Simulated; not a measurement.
MgO (Fm-3m): how ε∞ follows the gap

The empty bands of MgO (Fm-3m) are shifted up rigidly by Δ, and ε∞ is computed for each shift.

The structure is cubic, space group Fm-3m (No. 225). The conventional cell has a = 4.217 Å, b = 4.217 Å, c = 4.217 Å, α = 90.00°, β = 90.00°, γ = 90.00°. Mg on site a is surrounded by 6 O at 2.11 Å. O on site b is surrounded by 6 Mg at 2.11 Å.

Method: PBE, independent particles, k-mesh 10×10×10 with interpolation inside its cells, Gaussian parameter 0.1 eV.

Launch of the response step: `dft run input.yaml --threads 4 --pin off --max-ram 8192MiB --backend cpu --events-out ev --progress --plain --runs-dir out`. The series took 13 s in all, on 4 threads of Intel(R) Xeon(R) Platinum 8488C (Sapphire Rapids) (shared host).

```tsv
Δ (eV)	ε∞
0.00	3.262
0.40	3.185
0.80	3.113
1.20	3.048
1.60	2.986
2.00	?
```

With one effective transition at E₀ and fixed dipole strength, ε∞ − 1 = A/(E₀ + Δ), so 1/(ε∞ − 1) is linear in Δ.

Working, on the rows shown:

| x = Δ (eV) | y = 1/(ε∞ − 1) |
| --- | --- |
| 0 | 0.442087 |
| 0.4 | 0.457666 |
| 0.8 | 0.473261 |
| 1.2 | 0.488281 |
| 1.6 | 0.503525 |

Means: x̄ = 0.8, ȳ = 0.47296. Σ(x − x̄)(y − ȳ) = 0.0614, Σ(x − x̄)² = 1.6. Slope = 0.0614 / 1.6 = 0.03837; intercept = ȳ − slope · x̄ = 0.44227. Turned back into ε∞, the line misses the rows shown by at most 0.0013.

**Question.** Fill in the last column of the withheld row.

**Answer.** At x = 2 the line gives y = 0.51901, that is 2.927. The run gave 2.928, so the extrapolation is off by 0.0013, 0.4 % of the range in the table.

Refitted with all rows, the slope is 0.03825 and the intercept 0.44233. These give E₀ = intercept/slope = 11.6 eV, far above the least direct gap of 4.71 eV: most of the screening comes from transitions well over the edge. Over the first step ε∞ falls by 6 % per eV. The cell comes from an older database entry, whose edges can be off by a per cent or so. Excitons are left out and so are local fields; PBE gaps are as a rule too small.

[Logs are printed without paths, hosts, clocks, repeated set-up lines and the standing remarks that a program may print on its own settings, such as how far it seeks lower states.]
